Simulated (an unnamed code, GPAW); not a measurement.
## Accuracy in the optics of Ag2IBr (model structure)

How far do the settings move the optical read-outs of Ag2IBr (model structure)? The structure is a model built here, which may or may not match a known phase. It was built so: 1 of the 2 Br atoms of the cell replaced by I in the P2_1/m structure of AgBr. The cell is first relaxed with the unnamed code.

Program: GPAW 26.7.0. Level of theory: DFT, PBE, plane-wave PAW (GPAW data sets), scalar-relativistic, RPA, optical limit. Results are calculated unless marked as measured.

Most raw output is cut from this account.

### Step 1. The structure

Symmetry: Pm, No. 6, monoclinic system. Conventional cell: a = 4.245 Å, b = 4.289 Å, c = 6.034 Å, α = 90.00°, β = 91.15°, γ = 90.00°. Nearest to I lie 6 Ag at 2.98 to 3.06 Å. Ag has 4 I at 2.98 to 3.06 Å and 2 Br at 3.01 to 3.05 Å nearest. Nearest to Ag lie 4 Br at 2.98 to 3.06 Å and 2 I at 3.01 to 3.05 Å. Nearest to Br lie 6 Ag at 2.98 to 3.06 Å. 1 of the 2 Br atoms of the cell replaced by I in the P2_1/m structure of AgBr. Farther neighbours and most contacts between anions are not listed.

Coordinates:

```cif
data_structure
_symmetry_space_group_name_H-M 'Pm'
_symmetry_Int_Tables_number 6
_cell_length_a 4.2448
_cell_length_b 4.2888
_cell_length_c 6.0344
_cell_angle_alpha 90.000
_cell_angle_beta 91.148
_cell_angle_gamma 90.000
_cell_volume 109.83
loop_
_atom_site_label
_atom_site_type_symbol
_atom_site_symmetry_multiplicity
_atom_site_Wyckoff_symbol
_atom_site_fract_x
_atom_site_fract_y
_atom_site_fract_z
_atom_site_occupancy
I1 I 1 b 0.72313 0.50000 0.25540 1
Ag1 Ag 1 a 0.20852 0.00000 0.23988 1
Ag2 Ag 1 b 0.79148 0.50000 0.76012 1
Br1 Br 1 a 0.27687 0.00000 0.74460 1
```

### Step 2. Relaxation

The structure was built or cut out here, so it is relaxed before any spectrum is computed.

This step: DFT, PBE, plane-wave PAW, default files, scalar-relativistic, relaxation (unnamed code).

Contents of input.yaml:

```yaml
crystal:
  lattice:
    - [4.24483432, 0.0, 0.0]
    - [0.0, 4.28875716, 0.0]
    - [-0.12094316, 0.0, 6.03318861]
  atoms:
    - { symbol: I, position: [0.723132, 0.75, 0.255405] }
    - { symbol: Ag, position: [0.208525, 0.25, 0.239883] }
    - { symbol: Ag, position: [0.791475, 0.75, 0.760117] }
    - { symbol: Br, position: [0.276868, 0.25, 0.744595] }
kpoints:
  mp_grid: { grid: [5, 5, 4] }
scf:
  occupations: { method: fermi_dirac, width: 0.05 }
hamiltonian:
  xc: pbe
output:
  forces: true
  stress: true
relax:
  f_tol: 0.02
  max_steps: 50
  cell: {}
```

Started as:

```bash
dft run input.yaml --threads 1 --pin off --max-ram 4096MiB --backend cpu --events-out ev --progress --plain --runs-dir out
```

Wall time 2 min (1 thread of Arm Neoverse N1, shared host); peak memory 0.4 GiB.

Step by step:

```tsv
step	energy less that of the first step (eV)	largest force component (eV/Å)	pressure (GPa)	volume (Å³)
1	0.0000	0.0966	-0.46	109.83
2	-0.0157	0.0713	-0.02	108.78
3	-0.0217	0.0089	-0.05	108.76
4	-0.0223	0.0022	0.03	108.55
5	-0.0224	0.0011	0.00	108.65
6*	-0.0221	0.0011	0.00	108.65
```

Relaxation steps marked * repeat the geometry before them on a plane-wave basis chosen anew for their cell, so energy and pressure can jump there.

The run keeps the 2 symmetry operations that it works with, so distortions that break them were not tested.

```tsv
cell as run	before	after	change
a (Å)	4.245	4.277	+0.8 %
b (Å)	4.289	4.279	-0.2 %
c (Å)	6.034	5.937	-1.6 %
β (°)	91.15	90.00	-1.3 %
volume (Å³/atom)	27.46	27.16	-1.1 %
```

The atoms that moved most (Å, as changes of fractional coordinates times the final cell):

```tsv
atom	dx	dy	dz	length
Ag2	0.173	0.000	0.062	0.184
Ag3	-0.168	0.000	-0.062	0.179
Br4	-0.116	0.000	0.031	0.120
I1	0.111	0.000	-0.031	0.115
```

The relaxed structure:

```xyz
4
Lattice="4.2765 0.0000 0.0434 0.0000 4.2790 0.0000 -0.0602 0.0000 5.9368" Properties=species:S:1:pos:R:3 pbc="T T T"
I     3.1880    3.2092    1.5167
Ag    1.0502    1.0697    1.4950
Ag    3.1714    3.2092    4.4852
Br    1.0229    1.0697    4.4634
```

The relaxation ends with a largest force component of 0.0011 eV/Å and a pressure of 0.00 GPa.

### Step 3. Ground state

The self-consistent density comes first; it also tells whether there is a gap, which decides the occupations and the need for a Drude term.

This step: DFT, PBE, plane-wave PAW (GPAW data sets), scalar-relativistic, ground state (GPAW 26.7.0).

Contents of gs.py:

```python
from ase import Atoms
from ase.dft.bandgap import bandgap
from gpaw import GPAW, PW, FermiDirac

atoms = Atoms(['I', 'Ag', 'Ag', 'Br'],
              cell=[[4.276455938850, 0.000000000000, 0.043367798850],
                    [0.000000000000, 4.278964404700, 0.000000000000],
                    [-0.060204983649, 0.000000000000, 5.936754151722]],
              scaled_positions=[[0.748991573000, 0.750000000000, 0.250000000000],
                                [0.249101098400, 0.250000000000, 0.250000000000],
                                [0.752160813600, 0.750000000000, 0.750000000000],
                                [0.249746514900, 0.250000000000, 0.750000000000]],
              pbc=[True, True, True])
atoms.calc = GPAW(mode=PW(500), xc='PBE', kpts={'size': (5, 5, 4), 'gamma': True},
                  occupations=FermiDirac(0.05), maxiter=150, txt='gs.txt')
print('energy (eV)', atoms.get_potential_energy())
print('Fermi level (eV)', atoms.calc.get_fermi_level())
print('valence electrons', atoms.calc.get_number_of_electrons())
print('gap (eV)', bandgap(atoms.calc, output=None)[0])
print('direct gap (eV)', bandgap(atoms.calc, direct=True, output=None)[0])
atoms.calc.write('gs.gpw')
```

Started as:

```bash
OMP_NUM_THREADS=1 python gs.py
```

Numbers from this step:

| Item | Value |
| --- | --- |
| energy | -9.785 eV |
| Fermi energy | 4.481 eV |
| gap on the k-mesh | 0.7376 eV |
| direct gap on the mesh | 2.283 eV |
| electrons | 48 |

There is a gap, 0.74 eV on this mesh (points off the mesh can give less), so no carriers' term is needed.

### Step 4. Bands for the response

At the fixed density, many empty bands are solved on the mesh of the response, since the spectrum sums over them.

This step: DFT, PBE, plane-wave PAW (GPAW data sets), scalar-relativistic, bands at fixed density (GPAW 26.7.0).

Contents of nscf.py:

```python
from ase.dft.bandgap import bandgap
from gpaw import GPAW, FermiDirac

calc = GPAW('gs.gpw').fixed_density(kpts={'size': (7, 7, 6), 'gamma': True}, nbands=81, convergence={'bands': 75},
                                    occupations=FermiDirac(0.001), txt='nscf.txt')
print('gap (eV)', bandgap(calc, output=None)[0])
print('direct gap (eV)', bandgap(calc, direct=True, output=None)[0])
print('top band over the Fermi level (eV)', min(calc.get_eigenvalues(kpt=k)[74] for k in range(len(calc.get_ibz_k_points()))) - calc.get_fermi_level())
calc.write('full.gpw', mode='all')
```

Started as:

```bash
OMP_NUM_THREADS=1 python nscf.py
```

This step gave:

| Property | Result |
| --- | --- |
| gap on the k-mesh | 0.6521 eV |

### Step 5. Dielectric function, RPA

Transitions between filled and empty bands, summed over the zone, give the optical response, so mesh, band count and broadening shape it.

The induced potential is part of this response.

This step: DFT, PBE, plane-wave PAW (GPAW data sets), scalar-relativistic, RPA, optical limit (GPAW 26.7.0).

Contents of df.py:

```python
from gpaw.response.df import DielectricFunction

df = DielectricFunction('full.gpw', frequencies={'type': 'nonlinear', 'domega0': 0.03, 'omega2': 8},
                        ecut=60,
                        eta=0.1,
                        nbands=75,
                        txt='df.txt')
for direction in ['x', 'y', 'z']:
    df.get_dielectric_function(xc='RPA', direction=direction, filename=f'df_{direction}.csv')
```

Started as:

```bash
OMP_NUM_THREADS=1 python df.py
```

Read-outs, printed or worked out from the files:

| Item | Value |
| --- | --- |
| electronic dielectric constant ε∞, mean over x, y and z (by symmetry where fewer were run) | 6.216 |
| main peak of Im epsilon, first axis | 4.237 eV |

The Im ε has structure finer than the step of the table below, so its rows give means over 1 eV, whole bins alone (the curve runs from 0 to 21.9 eV). Peaks (eV: height): E ∥ x or y 4.2: 14.6; E ∥ z 3.9: 13.6, 6.3: 4.58, 7.4: 4.61.

Values under the direct gap are tails of Lorentzian lines. The Im ε by photon energy; means over each step:

```tsv
photon energy (eV)	E ∥ x or y	E ∥ z
1	0.0619	0.0605
2	0.433	0.373
3	2.85	2.78
4	11.5	11.4
5	5.45	6.32
6	4.21	4.05
7	3.34	3.29
8	3.12	3.33
9	2.79	3.01
10	2.52	2.46
11	1.93	1.89
12	1.32	1.37
13	0.876	0.870
14	0.788	0.794
15	0.779	0.794
16	0.664	0.648
17	0.689	0.658
18	0.715	0.709
19	0.672	0.679
20	0.524	0.513
21	0.466	0.446
```

### Step 6. ALDA kernel

ALDA on top of RPA lets exchange and correlation respond too.

This step: DFT, PBE, plane-wave PAW (GPAW data sets), scalar-relativistic, linear-response TDDFT with the ALDA kernel, optical limit (GPAW 26.7.0).

df.py: that of step 5 with these lines changed.

```diff
@@ -8,2 +8,2 @@
 for direction in ['x', 'y', 'z']:
-    df.get_dielectric_function(xc='RPA', direction=direction, filename=f'df_{direction}.csv')
+    df.get_dielectric_function(xc='ALDA', direction=direction, filename=f'df_{direction}.csv')
```

Started as:

```bash
OMP_NUM_THREADS=1 python df.py
```

Read-outs, printed or worked out from the files:

* electronic dielectric constant ε∞, mean over x, y and z (by symmetry where fewer were run): 6.394
* main peak of Im epsilon, first axis: 4.231 eV

The runs together, line E ∥ x or y. Table of Im ε, E ∥ x or y by photon energy; read off at these points:

```tsv
photon energy (eV)	base run	ALDA kernel
0.00	0	0
0.50	0.0261	0.0272
1.00	0.0586	0.0613
1.50	0.111	0.117
2.00	0.269	0.283
2.50	1.03	1.09
3.00	2.96	3.19
3.50	6.15	6.65
4.00	11.8	12.4
4.24	14.6	14.8
4.50	8.47	8.38
5.00	4.99	4.99
5.50	4.85	4.91
6.00	4.64	4.69
6.50	3.24	3.29
7.00	3.42	3.52
7.50	3.27	3.42
8.00	2.84	3.05
8.50	3.11	3.42
9.00	2.49	2.73
9.50	2.76	3.02
10.00	2.58	2.84
10.50	2.15	2.21
11.00	1.99	2.04
11.50	1.54	1.52
12.00	1.25	1.19
12.50	0.975	0.952
13.00	0.877	0.883
13.50	0.802	0.818
14.00	0.768	0.795
14.50	0.865	0.889
15.00	0.805	0.833
15.50	0.684	0.717
16.00	0.659	0.694
16.50	0.690	0.734
17.00	0.737	0.788
17.50	0.654	0.702
18.00	0.711	0.756
18.50	0.776	0.760
19.00	0.649	0.629
19.50	0.544	0.530
20.00	0.522	0.517
20.50	0.533	0.536
21.00	0.457	0.459
21.50	0.406	0.407
```

ε∞ goes from 6.22 to 6.39 and the main peak hardly moves (4.237 to 4.231 eV).

### Step 7. Outcome

| Item | Value |
| --- | --- |
| electronic dielectric constant ε∞, mean over x, y and z (by symmetry where fewer were run) (RPA) | 6.22 |
| main peak of Im epsilon, first axis | 4.24 eV |

What this shows: ε∞ moves in “ALDA kernel” (+3 %). On the mesh the gap is 0.65 eV and the least direct gap 2.28 eV, so on this mesh the band edges lie at different points. In the base spectrum excitons and phonon-assisted transitions are missing; PBE gaps are as a rule too small, which pulls the onset down and ε∞ up. Spin-orbit coupling is left out although heavy atoms are present. The sum runs over mesh points, so small or evenly spaced maxima can still be ripples of the mesh. In this version of GPAW the matrix elements of the optical limit are incomplete, which can lower ε − 1 by up to a tenth where first-row anions or d states rule, and shift it by more in d metals.

[Machine, clock and banner lines and Python warnings are left out of the logs.]

[Logs are printed without paths, hosts, clocks, repeated set-up lines and the standing remarks that a program may print on its own settings, such as how far it seeks lower states.]

[Hosts, paths, dates, database ids (printed as entryN), source tags and the programs' standing remarks are cut or masked in the printed files.]
